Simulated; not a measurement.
# The CdS/CdSe superlattice along [001]: levels across the interface

Aim: core levels and layer-resolved states across the CdS/CdSe superlattice along [001]. Spin–orbit coupling is left out of the bands throughout.

Calculated with an electronic-structure code; DFT, LDA, plane-wave PAW, default files, scalar-relativistic.

## Step 1: The starting structure

The cell holds 16 atoms: 8 Cd, 4 S and 4 Se. Cell: a = 4.288 Å, b = 4.288 Å, c = 23.609 Å, α = 90.0°, β = 90.0°, γ = 90.0°. It derives from CdS and CdSe. How the cell was made: superlattice; lower half CdS; upper half CdSe; 8 atomic planes a side; in-plane lattice 6.0637 Å as the cubic edge; in-plane lattice (Å): 6.0637. The structure's axis is c.

## Step 2: Relaxing the atoms

Atoms near a foreign or missing neighbour move off the ideal sites, so they are relaxed first.

input.yaml reads:

```yaml
crystal:
  lattice:
    - [4.2876528406, 0.0, 0.0]
    - [0.0, 4.2876528406, 0.0]
    - [0.0, 0.0, 23.6087881575]
  atoms:
    - { symbol: Cd, position: [0.0, 0.0, 0.0] }
    - { symbol: S, position: [0.5, 0.0, 0.0590805158] }
    - { symbol: Cd, position: [0.5, 0.5, 0.1181610315] }
    - { symbol: S, position: [0.0, 0.5, 0.1772415473] }
    - { symbol: Cd, position: [0.0, 0.0, 0.236322063] }
    - { symbol: S, position: [0.5, 0.0, 0.2954025788] }
    - { symbol: Cd, position: [0.5, 0.5, 0.3544830945] }
    - { symbol: S, position: [0.0, 0.5, 0.4135636103] }
    - { symbol: Cd, position: [0.0, 0.0, 0.472644126] }
    - { symbol: Se, position: [0.5, 0.0, 0.5385636103] }
    - { symbol: Cd, position: [0.5, 0.5, 0.6044830945] }
    - { symbol: Se, position: [0.0, 0.5, 0.6704025788] }
    - { symbol: Cd, position: [0.0, 0.0, 0.736322063] }
    - { symbol: Se, position: [0.5, 0.0, 0.8022415473] }
    - { symbol: Cd, position: [0.5, 0.5, 0.8681610315] }
    - { symbol: Se, position: [0.0, 0.5, 0.9340805158] }
kpoints:
  mp_grid: { grid: [6, 6, 1] }
scf:
  occupations: { method: fermi_dirac, width: 0.02 }
  n_extra_bands: 16
hamiltonian:
  xc: lda
  pseudopotentials: { kind: paw }
output:
  forces: true
relax:
  f_tol: 0.03
  max_steps: 40
  cell: { fix: [a, b, angles] }
```

Run with:

```sh
$ dft run input.yaml --threads 3 --pin off --max-ram 8192MiB --backend cpu --events-out ev --progress --plain --runs-dir out
```

Numbers of over 12 decimals in the logs are rounded to 6 here.

The program printed:

```text
scf.n_extra_bands = 16 over 124 filled bands (N_el = 248.0): the run solves 140 bands
Engine: dft, x86_64-unknown-linux-gnu
Pseudopotentials: kind: paw
Pseudopotential: Cd, paw, valence charge 20, recommended cutoff 420 eV (normal), Cd.paw
Pseudopotential: S, paw, valence charge 6, recommended cutoff 420 eV (normal), S.paw
Pseudopotential: Se, paw, valence charge 16, recommended cutoff 420 eV (normal), Se.paw
Functional definition: SPW92
  exchange = slater_x
  correlation = pw_c
Crystal: 16 atoms, lattice volume = 434.023 Å³
Basis set: ecut = 420 eV, 8439 PW (Γ)
Bands: 140, of which v1, the nominal top of the filled ones, is band 124 counted from 1 (123 counted from 0)
Symmetry: 8 space group operations
Space group: P-4m2 (ITA 115), of the structure as read, at distance tolerance 7.6e-5 Å
k-points: 10 of 36
Non-local potential: Cd, projectors of the file, l = 0: 3, l = 1: 2, l = 2: 2, l = 3: 1
Non-local potential: S, projectors of the file, l = 0: 2, l = 1: 2, l = 2: 2
Non-local potential: Se, projectors of the file, l = 0: 2, l = 1: 2, l = 2: 3, l = 3: 1
PAW form: soft (Blöchl's): semilocal exchange-correlation on the pseudo side does not see the compensation charge
PAW frozen core: Cd, regenerated for the run's functional, and the local potential with it (the file was generated under x = pbe(κ = 0.804, μ = 0.219515), c = pbe(β = 0.066725))
PAW frozen core: S, regenerated for the run's functional, and the local potential with it (the file was generated under x = pbe(κ = 0.804, μ = 0.219515), c = pbe(β = 0.066725))
PAW frozen core: Se, regenerated for the run's functional, and the local potential with it (the file was generated under x = pbe(κ = 0.804, μ = 0.219515), c = pbe(β = 0.066725))
PAW one-centre angular grid: Cd, 590 points (default); XC on 64 Gauss nodes
PAW one-centre angular grid: S, 110 points (default); XC on 64 Gauss nodes
PAW one-centre angular grid: Se, 590 points (default); XC on 64 Gauss nodes
Initial density: superposition of atomic densities (neutral atoms: chi_scale 0, normalization atom), corrected by the library's trained network
Initial wavefunctions: pseudopotential atomic-orbital guess
Functional: x = slater, c = lda
SCF iter   1: F=—  HF=-89963.201287 eV  |F-HF|=—  |Δ(HF+E_count)|=         —  Δρ=7.81e-3  dr2=2.56e-1  ethr=1.77e-3  ⟨swp⟩=6.0  Hψ=4826  notcnv=0
preconditioner: auto → Resta (q_TF=auto, 2.485 Å⁻¹)  ε∞=5.2  [insulator: Δε(μ)=0.406 eV  Ē_g=10.428 eV  σ=0.020 eV  W_gap=1.00  n_scr=122 (ndim 8)  ℏωp=21.4 eV  f_vac=0.176  D(μ)=0.00/eV (n_scr^D=0)  ε∞_Penn≈5.2]
SCF iter   2: F=—  HF=-89963.134311 eV  |F-HF|=—  |Δ(HF+E_count)|=   6.70e-2  Δρ=3.21e-3  dr2=4.55e-2  ethr=1.03e-4  ⟨swp⟩=2.7  Hψ=2714  notcnv=0  defer=89
SCF iter   3: F=—  HF=-89963.122491 eV  |F-HF|=—  |Δ(HF+E_count)|=   1.18e-2  Δρ=9.81e-4  dr2=4.33e-3  ethr=1.84e-5  ⟨swp⟩=2.0  Hψ=1789  notcnv=0  defer=89
SCF iter   4: F=—  HF=-89963.121913 eV  |F-HF|=—  |Δ(HF+E_count)|=   5.77e-4  Δρ=2.26e-4  dr2=3.37e-4  ethr=1.75e-6  ⟨swp⟩=2.0  Hψ=1539  notcnv=0  defer=89
SCF iter   5: F=—  HF=-89963.121966 eV  |F-HF|=—  |Δ(HF+E_count)|=   5.29e-5  Δρ=8.86e-5  dr2=5.31e-5  ethr=1.36e-7  ⟨swp⟩=2.1  Hψ=2231  notcnv=0  defer=89
SCF iter   6: F=—  HF=-89963.121915 eV  |F-HF|=—  |Δ(HF+E_count)|=   5.11e-5  Δρ=3.12e-5  dr2=6.48e-6  ethr=2.14e-8  ⟨swp⟩=2.0  Hψ=2231  notcnv=0  defer=89
SCF iter   7: F=—  HF=-89963.121915 eV  |F-HF|=—  |Δ(HF+E_count)|=   3.47e-7  Δρ=1.08e-5  dr2=5.22e-7  ethr=2.61e-9  ⟨swp⟩=2.0  Hψ=2231  notcnv=0  defer=89
SCF iter   8: F=-89963.121916 eV  HF=-89963.121916 eV  |F-HF|=2.86e-8  |Δ(HF+E_count)|=   1.55e-7  Δρ=2.97e-6  dr2=4.48e-8  ethr=4.03e-11  ⟨swp⟩=4.0  Hψ=4822  notcnv=0
SCF 1 converged in 8 iterations: F = -89963.121916 eV  dr2 = 4.48e-8
  greatest PAW one-centre occupation: 1.000 electrons in one spin orbital (limit 2), on the Cd atom at site 12 (counted from 0), in its partial waves of l = 0
relax step   1: F+E_penalty+E_count = -89963.12191554 eV  Δ(F+E_penalty+E_count) = +0.000e0 eV  max|allowed force component| = 4.463e-2 eV/Å  Δτ_max = 0.0000 Å  P = -3.521 GPa  Ω = 434.023 Å³  fix = [a, b, alpha, beta, gamma]  reactions: a -3.700, b -3.700 GPa  (8 SCF iters, dr2 threshold 1.00e-7 eV, accepted)
Crystal: 16 atoms, lattice volume = 412.870 Å³
Basis set: ecut = 420 eV, 8035 PW (Γ)
Initial density: handed on by an earlier stage of this run
Initial wavefunctions: those handed on with the density
iter 1 solved again at ethr=5.08e-5 eV; its pass at ethr=3.10e-3 eV (dr2=1.26e-1 eV) is discarded
SCF iter   1: F=—  HF=-89963.368237 eV  |F-HF|=—  |Δ(HF+E_count)|=         —  Δρ=2.42e-3  dr2=1.26e-1  ethr=5.08e-5  ⟨swp⟩=3.1  Hψ=7544  notcnv=0
preconditioner: auto → Resta (q_TF=auto, 2.506 Å⁻¹)  ε∞=5.2  [insulator: Δε(μ)=0.482 eV  Ē_g=10.701 eV  σ=0.020 eV  W_gap=1.00  n_scr=120 (ndim 8)  ℏωp=21.9 eV  f_vac=0.146  D(μ)=0.00/eV (n_scr^D=0)  ε∞_Penn≈5.2]
SCF iter   2: F=—  HF=-89963.349728 eV  |F-HF|=—  |Δ(HF+E_count)|=   1.85e-2  Δρ=1.29e-3  dr2=1.59e-2  ethr=5.08e-5  ⟨swp⟩=3.7  Hψ=1871  notcnv=0  defer=2
SCF iter   3: F=—  HF=-89963.346927 eV  |F-HF|=—  |Δ(HF+E_count)|=   2.80e-3  Δρ=4.98e-4  dr2=1.43e-3  ethr=6.41e-6  ⟨swp⟩=2.1  Hψ=2527  notcnv=0  defer=72
SCF iter   4: F=—  HF=-89963.346629 eV  |F-HF|=—  |Δ(HF+E_count)|=   2.99e-4  Δρ=1.23e-4  dr2=1.03e-4  ethr=5.78e-7  ⟨swp⟩=2.0  Hψ=2456  notcnv=0  defer=77
SCF iter   5: F=—  HF=-89963.346559 eV  |F-HF|=—  |Δ(HF+E_count)|=   7.01e-5  Δρ=6.26e-5  dr2=1.44e-5  ethr=4.17e-8  ⟨swp⟩=2.0  Hψ=2380  notcnv=0  defer=77
SCF iter   6: F=-89963.346564 eV  HF=-89963.346564 eV  |F-HF|=6.89e-8  |Δ(HF+E_count)|=   5.72e-6  Δρ=1.63e-5  dr2=1.24e-6  ethr=6.45e-10  ⟨swp⟩=3.9  Hψ=6077  notcnv=0
SCF 2 converged in 6 iterations: F = -89963.346564 eV  dr2 = 1.24e-6
  greatest PAW one-centre occupation: 1.000 electrons in one spin orbital (limit 2), on the Cd atom at site 14 (counted from 0), in its partial waves of l = 0
relax step   2: F+E_penalty+E_count = -89963.34656439 eV  Δ(F+E_penalty+E_count) = -2.246e-1 eV  max|allowed force component| = 1.017e-1 eV/Å  Δτ_max = 0.0282 Å  P = -1.066 GPa  Ω = 412.870 Å³  energy of the carried Pulay correction = +2.693e-3 eV  fix = [a, b, alpha, beta, gamma]  reactions: a -1.511, b -1.511 GPa  (6 SCF iters, dr2 threshold 1.60e-6 eV, accepted)
Crystal: 16 atoms, lattice volume = 411.225 Å³
Basis set: ecut = 420 eV, 8003 PW (Γ)
iter 1 solved again at ethr=7.26e-6 eV; its pass at ethr=3.10e-3 eV (dr2=1.80e-2 eV) is discarded
SCF iter   1: F=—  HF=-89963.358017 eV  |F-HF|=—  |Δ(HF+E_count)|=         —  Δρ=2.66e-3  dr2=1.90e-2  ethr=7.26e-6  ⟨swp⟩=2.7  Hψ=6690  notcnv=0
preconditioner: auto → Resta (q_TF=auto, 2.508 Å⁻¹)  ε∞=5.2  [insulator: Δε(μ)=0.508 eV  Ē_g=10.710 eV  σ=0.020 eV  W_gap=1.00  n_scr=120 (ndim 8)  ℏωp=22.0 eV  f_vac=0.149  D(μ)=0.00/eV (n_scr^D=0)  ε∞_Penn≈5.2]
SCF iter   2: F=—  HF=-89963.352279 eV  |F-HF|=—  |Δ(HF+E_count)|=   5.74e-3  Δρ=1.25e-3  dr2=3.46e-3  ethr=7.26e-6  ⟨swp⟩=2.0  Hψ=2360  notcnv=0
SCF iter   3: F=—  HF=-89963.351282 eV  |F-HF|=—  |Δ(HF+E_count)|=   9.97e-4  Δρ=1.91e-4  dr2=1.09e-4  ethr=1.40e-6  ⟨swp⟩=2.0  Hψ=2419  notcnv=0
SCF iter   4: F=—  HF=-89963.351309 eV  |F-HF|=—  |Δ(HF+E_count)|=   2.63e-5  Δρ=5.42e-5  dr2=1.86e-5  ethr=4.40e-8  ⟨swp⟩=2.0  Hψ=2570  notcnv=0
SCF iter   5: F=—  HF=-89963.351298 eV  |F-HF|=—  |Δ(HF+E_count)|=   1.11e-5  Δρ=1.93e-5  dr2=2.27e-6  ethr=7.49e-9  ⟨swp⟩=2.0  Hψ=2536  notcnv=0
SCF iter   6: F=-89963.351297 eV  HF=-89963.351298 eV  |F-HF|=5.23e-8  |Δ(HF+E_count)|=   3.22e-8  Δρ=7.37e-6  dr2=3.43e-7  ethr=2.61e-10  ⟨swp⟩=4.0  Hψ=5143  notcnv=0
SCF 3 converged in 6 iterations: F = -89963.351297 eV  dr2 = 3.43e-7
relax step   3: F+E_penalty+E_count = -89963.35129748 eV  Δ(F+E_penalty+E_count) = -4.733e-3 eV  max|allowed force component| = 1.937e-2 eV/Å  Δτ_max = 0.0554 Å  P = -0.863 GPa  Ω = 411.225 Å³  energy of the carried Pulay correction = +2.908e-3 eV  fix = [a, b, alpha, beta, gamma]  reactions: a -1.304, b -1.304 GPa  (6 SCF iters, dr2 threshold 6.46e-7 eV, accepted)
Initial wavefunctions: pseudopotential atomic-orbital guess (no wavefunctions were taken with the density)
iter 1 solved again at ethr=8.05e-8 eV; its pass at ethr=3.10e-3 eV (dr2=2.00e-4 eV) is discarded
SCF iter   1: F=—  HF=-89963.348455 eV  |F-HF|=—  |Δ(HF+E_count)|=         —  Δρ=8.22e-5  dr2=4.44e-6  ethr=8.05e-8  ⟨swp⟩=3.0  Hψ=8646  notcnv=0
preconditioner: auto → Resta (q_TF=auto, 2.508 Å⁻¹)  ε∞=5.2  [insulator: Δε(μ)=0.507 eV  Ē_g=10.709 eV  σ=0.020 eV  W_gap=1.00  n_scr=120 (ndim 8)  ℏωp=22.0 eV  f_vac=0.149  D(μ)=0.00/eV (n_scr^D=0)  ε∞_Penn≈5.2]
SCF iter   2: F=—  HF=-89963.348299 eV  |F-HF|=—  |Δ(HF+E_count)|=   1.56e-4  Δρ=4.04e-5  dr2=1.30e-6  ethr=1.79e-9  ⟨swp⟩=2.0  Hψ=2424  notcnv=0
SCF iter   3: F=—  HF=-89963.348299 eV  |F-HF|=—  |Δ(HF+E_count)|=   2.64e-7  Δρ=1.09e-5  dr2=1.30e-7  ethr=5.25e-10  ⟨swp⟩=1.0  Hψ=1400  notcnv=0
SCF iter   4: F=—  HF=-89963.348299 eV  |F-HF|=—  |Δ(HF+E_count)|=   1.02e-8  Δρ=1.43e-6  dr2=1.08e-8  ethr=5.24e-11  ⟨swp⟩=2.2  Hψ=2035  notcnv=0
SCF iter   5: F=—  HF=-89963.348299 eV  |F-HF|=—  |Δ(HF+E_count)|=   1.05e-9  Δρ=5.56e-7  dr2=2.87e-9  ethr=4.34e-12  ⟨swp⟩=2.0  Hψ=2320  notcnv=0
SCF iter   6: F=—  HF=-89963.348299 eV  |F-HF|=—  |Δ(HF+E_count)|=  2.04e-10  Δρ=1.52e-7  dr2=1.74e-10  ethr=1.16e-12  ⟨swp⟩=2.0  Hψ=2320  notcnv=0
SCF iter   7: F=-89963.348299 eV  HF=-89963.348299 eV  |F-HF|=2.91e-11  |Δ(HF+E_count)|=  4.37e-11  Δρ=5.78e-8  dr2=1.78e-11  ethr=1.00e-12  ⟨swp⟩=4.0  Hψ=4021  notcnv=0
SCF 4 converged in 7 iterations: F = -89963.348299 eV  dr2 = 1.78e-11
relax step   4: F+E_penalty+E_count = -89963.34829931 eV  Δ(F+E_penalty+E_count) = +2.998e-3 eV  max|allowed force component| = 1.952e-2 eV/Å  Δτ_max = 0.0000 Å  P = -0.863 GPa  Ω = 411.225 Å³  fix = [a, b, alpha, beta, gamma]  reactions: a -1.303, b -1.303 GPa  stress off target by 1.72e-2 GPa on what of the cell is left free  SCF on the basis re-selected at this cell (its energy is not comparable with the rows above)  (7 SCF iters)
basis re-selected at this cell: Δ(F+E_penalty+E_count) = +2.998e-3 eV, ΔP = +0.000 GPa vs the last step (what re-selecting the basis moved, of the pressure what is left beyond the Pulay correction that the steps carried, after the strain that the cell walked since its last selection, with what the two solves' SCF thresholds leave and, on support functions, any second-order correction that the steps lacked; it is no measure of the basis error at this ecutwfc). The dense FFT grid was sized anew with the basis: this SCF ran on 30×30×150 points, the steps before it on 30×30×160, so part of this shift can come from that change (see relax.cell in the input reference). [rest of the remark cut]
SCF converged after 7 iterations
Free energy (F): -89963.348299 eV
Harris-Foulkes:  -89963.348299 eV  (|F-HF|=2.91e-11)
Internal energy: -89963.348299 eV  (E = F + TS)
E sigma→0 (E₀):  -89963.348299 eV
Entropy (-TS):   -0.000000 eV (-0.000 meV/atom)
Fermi energy:    7.699061 eV
--- Per-component energies (eV) ---
  E_band       = -5583.707917
  E_kinetic    = 4949.062723
  E_local      = -44238.971342  (includes V_loc(G=0)·N_el)
  E_nonlocal   = -1911.803539
  E_hartree    = 20816.469221
  E_xc         = -2203.594968
  E_vxc        = -2516.214346  (∫ρ·V_xc dr)
  E_paw        = -41162.529591  (= ΣΔE_a)
  E_vpaw       = -3498.718026  (= ΣTr[D̂ρ^β])
  E_aug_tail   = -0.002254  (compensation charges beyond the density's cutoff)
  E_ewald      = -26227.593340
  E_core_change = 15.614790  (= ΣΔE_core)
  E_smearing   = -0.000000  (= −TS)
  E_closure    = 0.000000  (closes the sum)
  Σ components = -89963.348299   (vs F -89963.348299, Δ=0.00e0)
--- Forces (eV/Å), atoms counted from 1 ---
  atom   1  Cd     0.00000000     0.00000000    -0.01951770
  atom   2  S     -0.00000000    -0.00000000    -0.00837881
  atom   3  Cd     0.00000000     0.00000000     0.00524912
  atom   4  S     -0.00000000    -0.00000000     0.00465314
  atom   5  Cd     0.00000000     0.00000000     0.00000000
  atom   6  S     -0.00000000    -0.00000000    -0.00465314
  atom   7  Cd     0.00000000     0.00000000    -0.00524912
  atom   8  S     -0.00000000    -0.00000000     0.00837881
  atom   9  Cd     0.00000000     0.00000000     0.01951770
  atom  10  Se    -0.00000000    -0.00000000     0.00923052
  atom  11  Cd     0.00000000     0.00000000    -0.00725608
  atom  12  Se    -0.00000000    -0.00000000    -0.00596997
  atom  13  Cd     0.00000000     0.00000000     0.00000000
  atom  14  Se    -0.00000000    -0.00000000     0.00596997
  atom  15  Cd     0.00000000     0.00000000     0.00725608
  atom  16  Se    -0.00000000    -0.00000000    -0.00923052
  max |Σ_I F_I| component: 3.84e-16 eV/Å
--- Stress (GPa, compression-positive) ---
       -1.303196       0.000000      -0.000000
        0.000000      -1.303196      -0.000000
       -0.000000      -0.000000       0.017224
  P = ⅓ Tr σ = -0.8631 GPa (-8.631 kbar)
--- Relaxed structure (3 steps of the walk, 3 accepted, 1 SCFs on fresh bases) ---
  F+E_penalty+E_count = -89963.34829931 eV   max|allowed force component| = 1.952e-2 eV/Å   (the final SCF, on the basis selected at the relaxed cell)
  cell:  # Å, volume = 411.2250 Å³
    - [4.2876528406, 0.0, 0]
    - [0.0, 4.2876528406, 0.0]
    - [0, 0.0, 22.368674]
  atoms:
    - { symbol: Cd, position: [0, 0.0, 0.00115151] }
    - { symbol: S, position: [0.500000, 0.0, 0.060153] }
    - { symbol: Cd, position: [0.500000, 0.500000, 0.118908] }
    - { symbol: S, position: [0, 0.500000, 0.177584] }
    - { symbol: Cd, position: [0, 0.0, 0.236322] }
    - { symbol: S, position: [0.500000, 0.0, 0.295060] }
    - { symbol: Cd, position: [0.500000, 0.500000, 0.353737] }
    - { symbol: S, position: [0, 0.500000, 0.412491] }
    - { symbol: Cd, position: [0, 0.0, 0.471493] }
    - { symbol: Se, position: [0.500000, 0.0, 0.537606] }
    - { symbol: Cd, position: [0.500000, 0.500000, 0.603821] }
    - { symbol: Se, position: [0, 0.500000, 0.670104] }
    - { symbol: Cd, position: [0, 0.0, 0.736322063025] }
    - { symbol: Se, position: [0.500000, 0.0, 0.802540] }
    - { symbol: Cd, position: [0.500000, 0.500000, 0.868823] }
    - { symbol: Se, position: [0, 0.500000, 0.935038] }
```

Run time: 65 s. Hardware: 3 threads of Intel Xeon at 2.80GHz (Skylake/Cascade Lake), shared host; peak memory 1.4 GiB; 2.6 min of CPU time.

Step by step:

| step | energy less that of the first step (eV) | largest force component (eV/Å) | pressure (GPa) | volume (Å³) |
| --- | --- | --- | --- | --- |
| 1 | 0.0000 | 0.0446 | -3.52 | 434.02 |
| 2 | -0.2246 | 0.1017 | -1.07 | 412.87 |
| 3 | -0.2294 | 0.0194 | -0.86 | 411.22 |
| 4* | -0.2264 | 0.0195 | -0.86 | 411.22 |

Relaxation steps marked * repeat the geometry before them on a plane-wave basis chosen anew for their cell, so energy and pressure can jump there.

The run keeps the 8 symmetry operations that it works with, so distortions that break them were not tested.

| cell as run | before | after | change |
| --- | --- | --- | --- |
| a (Å) | 4.288 | 4.288 | +0.0 % |
| b (Å) | 4.288 | 4.288 | +0.0 % |
| c (Å) | 23.609 | 22.369 | -5.3 % |
| volume (Å³/atom) | 27.13 | 25.70 | -5.3 % |

The atoms that moved most (Å, as changes of fractional coordinates times the final cell):

| atom | dx | dy | dz | length |
| --- | --- | --- | --- | --- |
| Cd1 | 0.000 | 0.000 | 0.026 | 0.026 |
| Cd9 | 0.000 | 0.000 | -0.026 | 0.026 |
| S8 | 0.000 | 0.000 | -0.024 | 0.024 |
| S2 | 0.000 | 0.000 | 0.024 | 0.024 |
| Se10 | 0.000 | 0.000 | -0.021 | 0.021 |
| Se16 | 0.000 | 0.000 | 0.021 | 0.021 |
| Cd3 | 0.000 | 0.000 | 0.017 | 0.017 |
| Cd7 | 0.000 | 0.000 | -0.017 | 0.017 |

Final coordinates:

```cif
data_structure
_symmetry_space_group_name_H-M 'P 1'
_symmetry_Int_Tables_number 1
_cell_length_a 4.2877
_cell_length_b 4.2877
_cell_length_c 22.3687
_cell_angle_alpha 90.000
_cell_angle_beta 90.000
_cell_angle_gamma 90.000
_cell_volume 411.22
loop_
_atom_site_label
_atom_site_type_symbol
_atom_site_fract_x
_atom_site_fract_y
_atom_site_fract_z
_atom_site_occupancy
Cd1 Cd 0.00000 0.00000 0.00115 1
S2 S 0.50000 0.00000 0.06015 1
Cd3 Cd 0.50000 0.50000 0.11891 1
S4 S 0.00000 0.50000 0.17758 1
Cd5 Cd 0.00000 0.00000 0.23632 1
S6 S 0.50000 0.00000 0.29506 1
Cd7 Cd 0.50000 0.50000 0.35374 1
S8 S 0.00000 0.50000 0.41249 1
Cd9 Cd 0.00000 0.00000 0.47149 1
Se10 Se 0.50000 0.00000 0.53761 1
Cd11 Cd 0.50000 0.50000 0.60382 1
Se12 Se 0.00000 0.50000 0.67010 1
Cd13 Cd 0.00000 0.00000 0.73632 1
Se14 Se 0.50000 0.00000 0.80254 1
Cd15 Cd 0.50000 0.50000 0.86882 1
Se16 Se 0.00000 0.50000 0.93504 1
```

Numbers from this step:

```yaml
free_energy: -89963.3483 eV
fermi_energy: 7.699 eV
gap_by_band_count: 0.5065 eV
symmetry_operations: 8
pressure: -0.8631 GPa
```

The relaxation ends with a largest force component of 0.020 eV/Å.

(Continued in part 2 of 4.)

[Logs are printed without paths, hosts, clocks, repeated set-up lines and the standing remarks that a program may print on its own settings, such as how far it seeks lower states.]

[Hosts, paths, dates, database ids (printed as entryN), source tags and the programs' standing remarks are cut or masked in the printed files.]

[Maps of the electrostatic potential energy from the program leave out the sawtooth potential of an applied field or a dipole correction, so their vacuum need not be flat; work functions include it.]
